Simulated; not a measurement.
# Sc3InN (Pm-3m): phonons and vibrational spectra, part 2 of 3

Aim: the vibrations of Sc3InN (Pm-3m), their spectra, and whether the structure is stable.

DFT PBEsol, scalar-relativistic, plane waves, PAW; PAW set soft_1.

So far. Step 3 (Relaxing to small forces for the phonons): The forces vanish by symmetry and the pressure is 0.006 GPa, within the tolerances set. The cell now holds 17.22 Å³/atom. The relaxed cell has a = 4.416 Å (conventional setting).

**4. Zone-centre response**

The zone centre comes first: it holds the modes that light can see, as far as symmetry allows. No field response is asked, since the mesh shows no gap.

Input file input.yaml:

```yaml
crystal:
  lattice:
    - [4.4155911082, 0.0, 0.0]
    - [0.0, 4.4155911082, 0.0]
    - [0.0, 0.0, 4.4155911082]
  atoms:
    - { symbol: Sc, position: [0.5, 0.5, 0.0] }
    - { symbol: Sc, position: [0.0, 0.5, 0.5] }
    - { symbol: Sc, position: [0.5, 0.0, 0.5] }
    - { symbol: In, position: [0.0, 0.0, 0.0] }
    - { symbol: "N", position: [0.5, 0.5, 0.5] }
kpoints:
  mp_grid: { grid: [8, 8, 8] }
hamiltonian:
  xc: pbesol
  pseudopotentials: { kind: paw, paw: { folder: soft_1 }, xc_functional: pbe }
scf:
  occupations: { method: methfessel_paxton, width: 0.2 }
output:
  eigenvalues: true
phonons:
  method: dfpt
```

On the command line:

```
dft run input.yaml --threads 4 --pin off --max-ram 10240MiB --backend cpu --events-out ev --progress --plain --runs-dir out
```

Numbers of over 12 decimals in the logs are rounded to 6 here.

Log:

```text
zone centre: on kpoints.mp_grid the ground state, and the responses unless they are solved on pairs of k-points, stand on 125 of the mesh's 512 k-points, reduced under 8 symmetry operations, with k and −k counted as one. Each operation leaves every solved displacement unchanged or reverses it
[...]
Crystal: 5 atoms, lattice volume = 86.093 Å³
Basis set: ecut = 420 eV, 1743 PW (Γ), exchange–correlation on 60×60×60 points (8 copies of the dense FFT grid, shifted against one another)
Bands: 31, of which v1, the nominal top of the filled ones, is band 26 counted from 1 (25 counted from 0)
Symmetry: 48 space group operations
k-points: 125 of 512 (irreducible under 8 space group operations)
[...]
SCF iter   1: F=—  HF=-12244.428615 eV  |F-HF|=—  |Δ(HF+E_count)|=         —  Δρ=2.89e-2  dr2=7.89e-1  ethr=3.10e-3  ⟨swp⟩=4.1  Hψ=14812  notcnv=0
[...]
SCF iter  11: F=-12244.227715 eV  HF=-12244.227715 eV  |F-HF|=0.00e0  |Δ(HF+E_count)|=  7.28e-12  S|Δr|=    0.00e0  Δρ=3.05e-8  dr2=9.83e-13  ethr=1.00e-12  ⟨swp⟩=5.1  Hψ=14706  notcnv=0
SCF 1 converged in 11 iterations: F = -12244.227715 eV  dr2 = 9.83e-13
[...]
DFPT response loops at Γ: preconditioner auto → Kerker (q_TF=auto, 2.500 Å⁻¹) (partly filled bands, converged f_vac=0.000); β = 1.00, the filter's whole step (`scf.mixing.beta` (0.50) is not read by the response loops under this deck's `scf.mixing.preconditioner`; to damp them name `kerker` or `kerker_dos`, under which they read `scf.mixing.beta`, and type it under 1.00, their step now; both keys bind the ground state too); Broyden in place of MSR1
SCF converged after 11 iterations
[...]
Free energy (F): -12244.227715 eV
[...]
Internal energy: -12244.228744 eV  (E = F + TS)
E sigma→0 (E₀):  -12244.227972 eV
Entropy (-TS):   0.001028 eV (0.206 meV/atom)
Fermi energy:    12.312645 eV
[...]
--- Band table (eV; the first three rows and the last of 125) ---
  k-point 0: bands = [... 22 lower, 11.3907, 11.3907, 11.7027, 11.7027, 11.7027, 13.7859, 13.7859, 13.7859, ... 1 higher]
  k-point 1: bands = [... 22 lower, 11.1307, 11.5136, 11.6321, 11.6321, 11.7425, 13.4707, 13.7651, 13.7651, ... 1 higher]
  k-point 2: bands = [... 22 lower, 10.2925, 11.4542, 11.4542, 11.8477, 11.8576, 13.3402, 13.9346, 13.9346, ... 1 higher]
  k-point 124: bands = [... 22 lower, 10.8581, 10.8581, 10.8581, 12.9853, 12.9853, 12.9853, 13.5389, 13.5389, ... 1 higher]
--- Phonons (Γ-DFPT): 4 representative perturbations + reference, on 125 of 512 k-points (Σ response iterations 13) ---
  k mesh reduced under 8 symmetry operations, with k and −k counted as one. Each operation leaves every solved displacement unchanged or reverses it
  ASR residual: 1.554e-4 → 0.000e0 eV/Å²; symmetrization residual: 2.910e-6 eV/Å²
  ASR residual per site (eV/Å²): 1.55e-4 1.55e-4 1.55e-4 4.29e-6 1.47e-4
  Γ frequencies (cm⁻¹): 0.00 0.00 0.00 153.53 153.53 153.53 227.68 227.68 227.68 289.15 289.15 289.15 490.11 490.11 490.11
  non-analytic LO–TO correction: not included (Born effective charges unavailable; polar crystals: no LO–TO splitting at Γ)
```

It took 39 s on 4 threads of Arm Neoverse V2, shared host; peak memory 1.6 GiB.

This step gave:

* sum-rule residual before enforcement: 1.55e-4 eV/Å²
* point group: m-3m
* highest optical mode at the zone centre (no LO-TO term): 490.1 cm⁻¹
* lowest optical zone-centre mode: 153.5 cm⁻¹

Patterns of degenerate modes are one choice out of their space. The modes at Γ (shares of kinetic energy by element, %):

| mode | frequency (cm⁻¹) | symmetry | Sc % | In % | N % |
| --- | --- | --- | --- | --- | --- |
| 1 | 0.0 | acoustic | 51 | 44 | 5 |
| 2 | 0.0 | acoustic | 51 | 44 | 5 |
| 3 | 0.0 | acoustic | 51 | 44 | 5 |
| 4 | 153.5 | T1u | 41 | 56 | 3 |
| 5 | 153.5 | T1u | 41 | 56 | 3 |
| 6 | 153.5 | T1u | 41 | 56 | 3 |
| 7 | 227.7 | T2u | 100 | 0 | 0 |
| 8 | 227.7 | T2u | 100 | 0 | 0 |
| 9 | 227.7 | T2u | 100 | 0 | 0 |
| 10 | 289.1 | T1u | 94 | 0 | 6 |
| 11 | 289.1 | T1u | 94 | 0 | 6 |
| 12 | 289.1 | T1u | 94 | 0 | 6 |
| 13 | 490.1 | T1u | 15 | 0 | 85 |
| 14 | 490.1 | T1u | 15 | 0 | 85 |
| 15 | 490.1 | T1u | 15 | 0 | 85 |

Displacements in mode 5 (153.5 cm⁻¹), the largest set to 1:
```
Sc1  0.00  0.45 -0.91
Sc2  0.00  0.45 -0.71
Sc3  0.00  0.57 -0.71
In4  0.00 -0.63  1.00
N5   0.00  0.43 -0.69
```

Displacements in mode 11 (289.1 cm⁻¹), the largest set to 1:
```
Sc1  0.05  0.03  1.00
Sc2 -0.07  0.03 -0.65
Sc3  0.05 -0.04 -0.65
In4  0.00  0.00  0.04
N5  -0.04 -0.02  0.63
```

Before it was imposed, the acoustic sum rule was missed by 1.6e-4 eV/Å². Small misses are needed for a sound result but don't prove that mesh and cutoff are converged. The lowest optical mode is real, 154 cm⁻¹.

**5. Phonons on a q mesh**

Stability and thermal properties need the whole zone. Linear response on a 4×4×4 q mesh gives force constants as far as a supercell of that size would.

input.yaml, as its differences from that of step 4:

```diff
@@ -22 +22,8 @@
   method: dfpt
+  qmesh: [4, 4, 4]
+  temperatures: { t_max: 1000, t_step: 50 }
+  qpath:
+    path:
+      - [[0.0, 0.0, 0.0], [0.0, 0.5, 0.0], [0.5, 0.5, 0.0], [0.0, 0.0, 0.0], [0.5, 0.5, 0.5], [0.0, 0.5, 0.0]]
+      - [[0.5, 0.5, 0.5], [0.5, 0.5, 0.0]]
+    npoints: 10
```

Log:

```text
[...]
Crystal: 5 atoms, lattice volume = 86.093 Å³
Basis set: ecut = 420 eV, 1743 PW (Γ), exchange–correlation on 60×60×60 points (8 copies of the dense FFT grid, shifted against one another)
Bands: 31, of which v1, the nominal top of the filled ones, is band 26 counted from 1 (25 counted from 0)
Symmetry: 48 space group operations
k-points: 35 of 512
[...]
SCF iter   1: F=—  HF=-12244.428770 eV  |F-HF|=—  |Δ(HF+E_count)|=         —  Δρ=2.89e-2  dr2=7.89e-1  ethr=3.10e-3  ⟨swp⟩=4.1  Hψ=4109  notcnv=0
[...]
SCF iter  11: F=-12244.227715 eV  HF=-12244.227715 eV  |F-HF|=0.00e0  |Δ(HF+E_count)|=  9.09e-12  S|Δr|=    0.00e0  Δρ=3.22e-8  dr2=1.04e-12  ethr=1.00e-12  ⟨swp⟩=5.1  Hψ=4121  notcnv=0
SCF 1 converged in 11 iterations: F = -12244.227715 eV  dr2 = 1.04e-12
[...]
phonons: the bands overlap, so this run is a metal and interpolates without the dipole-dipole term. If the crystal is really an insulator or semiconductor, its LO-TO splitting is missing
NSCF: frozen V_eff on 35 k-points
[...]
DFPT response loops at q = (0, 0, 0) (fractional): preconditioner auto → Kerker (q_TF=auto, 2.500 Å⁻¹) (partly filled bands, converged f_vac=0.000); β = 1.00, the filter's whole step (`scf.mixing.beta` (0.50) is not read by the response loops under this deck's `scf.mixing.preconditioner`; to damp them name `kerker` or `kerker_dos`, under which they read `scf.mixing.beta`, and type it under 1.00, their step now; both keys bind the ground state too); Broyden in place of MSR1
[...]
SCF converged after 11 iterations
[...]
Free energy (F): -12244.227715 eV
[...]
Internal energy: -12244.228744 eV  (E = F + TS)
E sigma→0 (E₀):  -12244.227972 eV
Entropy (-TS):   0.001028 eV (0.206 meV/atom)
Fermi energy:    12.312645 eV
[...]
--- Band table (eV; the first three rows and the last of 35) ---
  k-point 0: bands = [... 22 lower, 11.3907, 11.3907, 11.7027, 11.7027, 11.7027, 13.7859, 13.7859, 13.7859, ... 1 higher]
  k-point 1: bands = [... 22 lower, 11.1307, 11.5136, 11.6321, 11.6321, 11.7425, 13.4707, 13.7651, 13.7651, ... 1 higher]
  k-point 2: bands = [... 22 lower, 10.2925, 11.4542, 11.4542, 11.8477, 11.8576, 13.3402, 13.9346, 13.9346, ... 1 higher]
  k-point 34: bands = [... 22 lower, 10.8581, 10.8581, 10.8581, 12.9853, 12.9853, 12.9853, 13.5389, 13.5389, ... 1 higher]
--- Phonons (Γ-DFPT): 4 representative perturbations + reference (Σ response iterations 13) ---
  ASR residual: 1.542e-4 → 0.000e0 eV/Å²; symmetrization residual: 3.299e-6 eV/Å²
  ASR residual per site (eV/Å²): 1.54e-4 1.54e-4 1.54e-4 5.32e-6 1.46e-4
[...]
--- Phonons (arbitrary-q DFPT): 10 irreducible q on the 4×4×4 mesh ---
  q = [0.0000, 0.0000, 0.0000] (star 1, of the zone-centre solve; hermiticity 4.94e-7, symmetrization 2.46e-12): -0.00 -0.00 0.00 153.53 153.53 153.53 227.68 227.68 227.68 289.15 289.15 289.15 490.11 490.11 490.11
  q = [0.0000, 0.0000, 0.2500] (star 6, 9 solved perturbations in 1560 linear systems a pass and spin channel, the states on 200 of 512 k-point pairs; hermiticity 4.45e-7, symmetrization 3.46e-13): 74.05 74.05 101.85 157.07 157.07 178.72 210.09 221.92 221.92 278.47 278.47 291.13 482.11 482.11 484.34
[...]
q = [0.0000, 0.2500, -0.5000] (star 12, 15 solved perturbations on 200 of 512 k-point pairs; hermiticity 3.60e-7, symmetrization 1.88e-14): 109.16 116.60 118.92 156.82 173.73 190.49 203.93 209.60 239.79 248.90 258.50 313.80 473.48 474.13 485.68
[...]
sum rule: each row above includes the acoustic sum rule's correction from the zone centre's row sums; it moved no ω² by more than (1.68 cm⁻¹)²
  mesh force constants: q→R imaginary residual 6.78e-19; ASR residual 1.542e-4 → 0.000e0 eV/Å²; symmetrization residual 1.599e-14 eV/Å²
  interpolated dispersion: 62 rows × 15 modes
  density of states and harmonic sums: on the 16×16×16 q-mesh, interpolated from the force constants of a 4×4×4 supercell (no non-analytic term)
  largest difference from the sums on the solved wave vectors: F 1.22e-2 eV, S 1.62e-5 and C_V 3.98e-6 eV/K
  zero-point energy: 0.232634 eV/cell   skipped modes (ω ≤ 0): 3   left out of the sums: 4.88e-5 of the cell's modes: C_V's classical limit lies that fraction below 3 k_B per atom; for a crystal, a wire or a layer, F and S can be off by more, and a phonons.interpolated_qmesh denser along its periods is the remedy for the sampling
```

The job ended after 17 min (4 threads; peak memory 3.7 GiB).

Numbers from this step:

```
sum-rule residual before enforcement                       : 1.54e-4 eV/Å²
lowest frequency on the path                               : 0 cm⁻¹
highest frequency on the path or at a solved wavevector    : 495.4 cm⁻¹
mean frequency                                             : 250.2 cm⁻¹
Debye temperature (second moment)                          : 521 K
logarithmic mean frequency                                 : 220 cm⁻¹
lowest mode on the q mesh (acoustic modes at Γ apart)      : 74.05 cm⁻¹
zero-point energy per atom                                 : 46.53 meV
heat capacity at 300 K                                     : 21.74 J/(mol atoms K)
vibrational entropy at 300 K                               : 25.34 J/(mol atoms K)
edges of the widest gap between branches, on path and mesh : 370.8, 462.6 cm⁻¹
```

Frequencies (cm⁻¹) solved at each irreducible wavevector; negative means imaginary. Frequencies by wavevector, by row:

| q in reciprocal lattice units | star | mode 1 | mode 2 | mode 3 | mode 4 | mode 13 | mode 14 | mode 15 |
| --- | --- | --- | --- | --- | --- | --- | --- | --- |
| 0 0 0 | 1 | 0 | 0 | 0 | 153.5 | 490.1 | 490.1 | 490.1 |
| 0 0 0.25 | 6 | 74 | 74 | 101.8 | 157.1 | 482.1 | 482.1 | 484.3 |
| 0 0 -0.5 | 3 | 110.9 | 110.9 | 128.2 | 159.4 | 473.7 | 473.7 | 495.4 |
| 0 0.25 0.25 | 12 | 87 | 96.1 | 120.4 | 164.2 | 477.1 | 477.4 | 479.4 |
| 0 0.25 -0.5 | 12 | 109.2 | 116.6 | 118.9 | 156.8 | 473.5 | 474.1 | 485.7 |
| 0 -0.5 -0.5 | 3 | 114 | 114 | 123 | 126 | 470.6 | 476.4 | 476.4 |
| 0.25 0.25 0.25 | 8 | 101.6 | 101.6 | 126.2 | 163.4 | 472.8 | 472.8 | 474 |
| 0.25 0.25 -0.5 | 12 | 114.1 | 115.4 | 118.7 | 157.4 | 470.1 | 470.2 | 475.8 |
| 0.25 -0.5 -0.5 | 6 | 116.1 | 116.1 | 120 | 129.6 | 463 | 466.7 | 466.7 |
| -0.5 -0.5 -0.5 | 1 | 117.8 | 117.8 | 117.8 | 133.2 | 465.5 | 465.5 | 465.5 |

Interpolated from a 4×4×4 q mesh. Phonon branches along the path, in cm⁻¹:

| point | branch 1 | branch 2 | branch 3 | branch 4 | branch 12 | branch 13 | branch 14 | branch 15 |
| --- | --- | --- | --- | --- | --- | --- | --- | --- |
| Γ | 0 | 0 | 0 | 154 | 289 | 490 | 490 | 490 |
| halfway | 74 | 74 | 102 | 157 | 291 | 482 | 482 | 484 |
| X | 111 | 111 | 128 | 159 | 290 | 474 | 474 | 495 |
| halfway | 109 | 117 | 119 | 157 | 314 | 474 | 474 | 486 |
| M | 114 | 114 | 123 | 126 | 333 | 471 | 476 | 476 |
| halfway | 87 | 96 | 120 | 164 | 303 | 477 | 477 | 479 |
| Γ | 0 | 0 | 0 | 154 | 289 | 490 | 490 | 490 |
| halfway | 102 | 102 | 126 | 163 | 314 | 473 | 473 | 474 |
| R | 118 | 118 | 118 | 133 | 371 | 466 | 466 | 466 |
| halfway | 114 | 115 | 119 | 157 | 328 | 470 | 470 | 476 |
| X | 111 | 111 | 128 | 159 | 290 | 474 | 474 | 495 |
| jump to R | 118 | 118 | 118 | 133 | 371 | 466 | 466 | 466 |
| halfway | 116 | 116 | 120 | 130 | 346 | 463 | 467 | 467 |
| M | 114 | 114 | 123 | 126 | 333 | 471 | 476 | 476 |

The phonon density of states has structure finer than the step of the table below, so its rows give means over 20 cm⁻¹, whole bins alone (the curve runs from 2.5 to 498 cm⁻¹). Peaks (cm⁻¹: height): 122.5: 0.125, 162.5: 0.114, 222.5: 0.104, 237.5: 0.0924, 257.5: 0.0822, 472.5: 0.217.

Tetrahedra on a 16×16×16 mesh, mean over bins of 5 cm-1. Interpolated from a 4×4×4 q mesh. Table of phonon density of states by wavenumber; means over each step:

| wavenumber (cm⁻¹) | phonon density of states (1/cm⁻¹/cell) |
| --- | --- |
| 20 | 3.2e-4 |
| 40 | 0.00162 |
| 60 | 0.00453 |
| 80 | 0.0118 |
| 100 | 0.0445 |
| 120 | 0.0879 |
| 140 | 0.0193 |
| 160 | 0.0710 |
| 180 | 0.0486 |
| 200 | 0.0426 |
| 220 | 0.0705 |
| 240 | 0.0629 |
| 260 | 0.0668 |
| 280 | 0.0191 |
| 300 | 0.0200 |
| 320 | 0.0177 |
| 340 | 0.00879 |
| 360 | 0.00198 |
| 380 | 4.5e-5 |
| 400 | 0 |
| 420 | 0 |
| 440 | 0 |
| 460 | 0.0335 |
| 480 | 0.113 |

The partial phonon density of states has structure finer than the step of the table below, so its rows give means over 20 cm⁻¹, whole bins alone (the curve runs from -10 to 520 cm⁻¹). Peaks (cm⁻¹: height): In 116.6: 0.108, 163.2: 0.0169; N 473.0: 0.155; Sc 163.2: 0.0779, 193.2: 0.0496, 219.9: 0.0849, 256.5: 0.0741, 473.0: 0.0179.

Phonopy on the run's constants, 13x13x13 mesh, Gaussian sigma 3.8 cm-1. Interpolated from a 4×4×4 q mesh. Table of partial phonon density of states by wavenumber; means over each step; values in 1/cm⁻¹/cell:

| wavenumber (cm⁻¹) | In | N | Sc |
| --- | --- | --- | --- |
| 0 | 2.7e-5 | 5.0e-6 | 3.5e-5 |
| 20 | 1.6e-4 | 1.7e-5 | 1.7e-4 |
| 40 | 7.7e-4 | 7.3e-5 | 7.5e-4 |
| 60 | 0.00246 | 1.7e-4 | 0.00194 |
| 80 | 0.00768 | 3.0e-4 | 0.00404 |
| 100 | 0.0352 | 3.5e-4 | 0.00848 |
| 120 | 0.0791 | 1.5e-4 | 0.00808 |
| 140 | 0.00267 | 1.7e-5 | 0.0179 |
| 160 | 0.0121 | 0.00168 | 0.0557 |
| 180 | 0.00367 | 0.00109 | 0.0441 |
| 200 | 0.00193 | 6.2e-4 | 0.0411 |
| 220 | 0.00224 | 8.3e-4 | 0.0664 |
| 240 | 0.00134 | 0.00162 | 0.0607 |
| 260 | 3.6e-4 | 0.00323 | 0.0624 |
| 280 | 4.3e-5 | 0.00130 | 0.0186 |
| 300 | 1.1e-5 | 8.8e-4 | 0.0189 |
| 320 | 5.7e-6 | 7.7e-4 | 0.0167 |
| 340 | 0 | 3.3e-4 | 0.00855 |
| 360 | 0 | 5.4e-5 | 0.00202 |
| 380 | 0 | 0 | 8.0e-5 |
| 400 | 0 | 0 | 0 |
| 420 | 0 | 0 | 0 |
| 440 | 0 | 2.3e-6 | 0 |
| 460 | 1.2e-5 | 0.0312 | 0.00277 |
| 480 | 5.7e-5 | 0.101 | 0.0104 |
| 500 | 2.3e-6 | 0.00456 | 2.3e-4 |

(Continued in part 3 of 3.)

[Logs are printed without paths, hosts, clocks, repeated set-up lines and the standing remarks that a program may print on its own settings, such as how far it seeks lower states.]

[Hosts, paths, dates, database ids (printed as entryN), source tags and the programs' standing remarks are cut or masked in the printed files.]
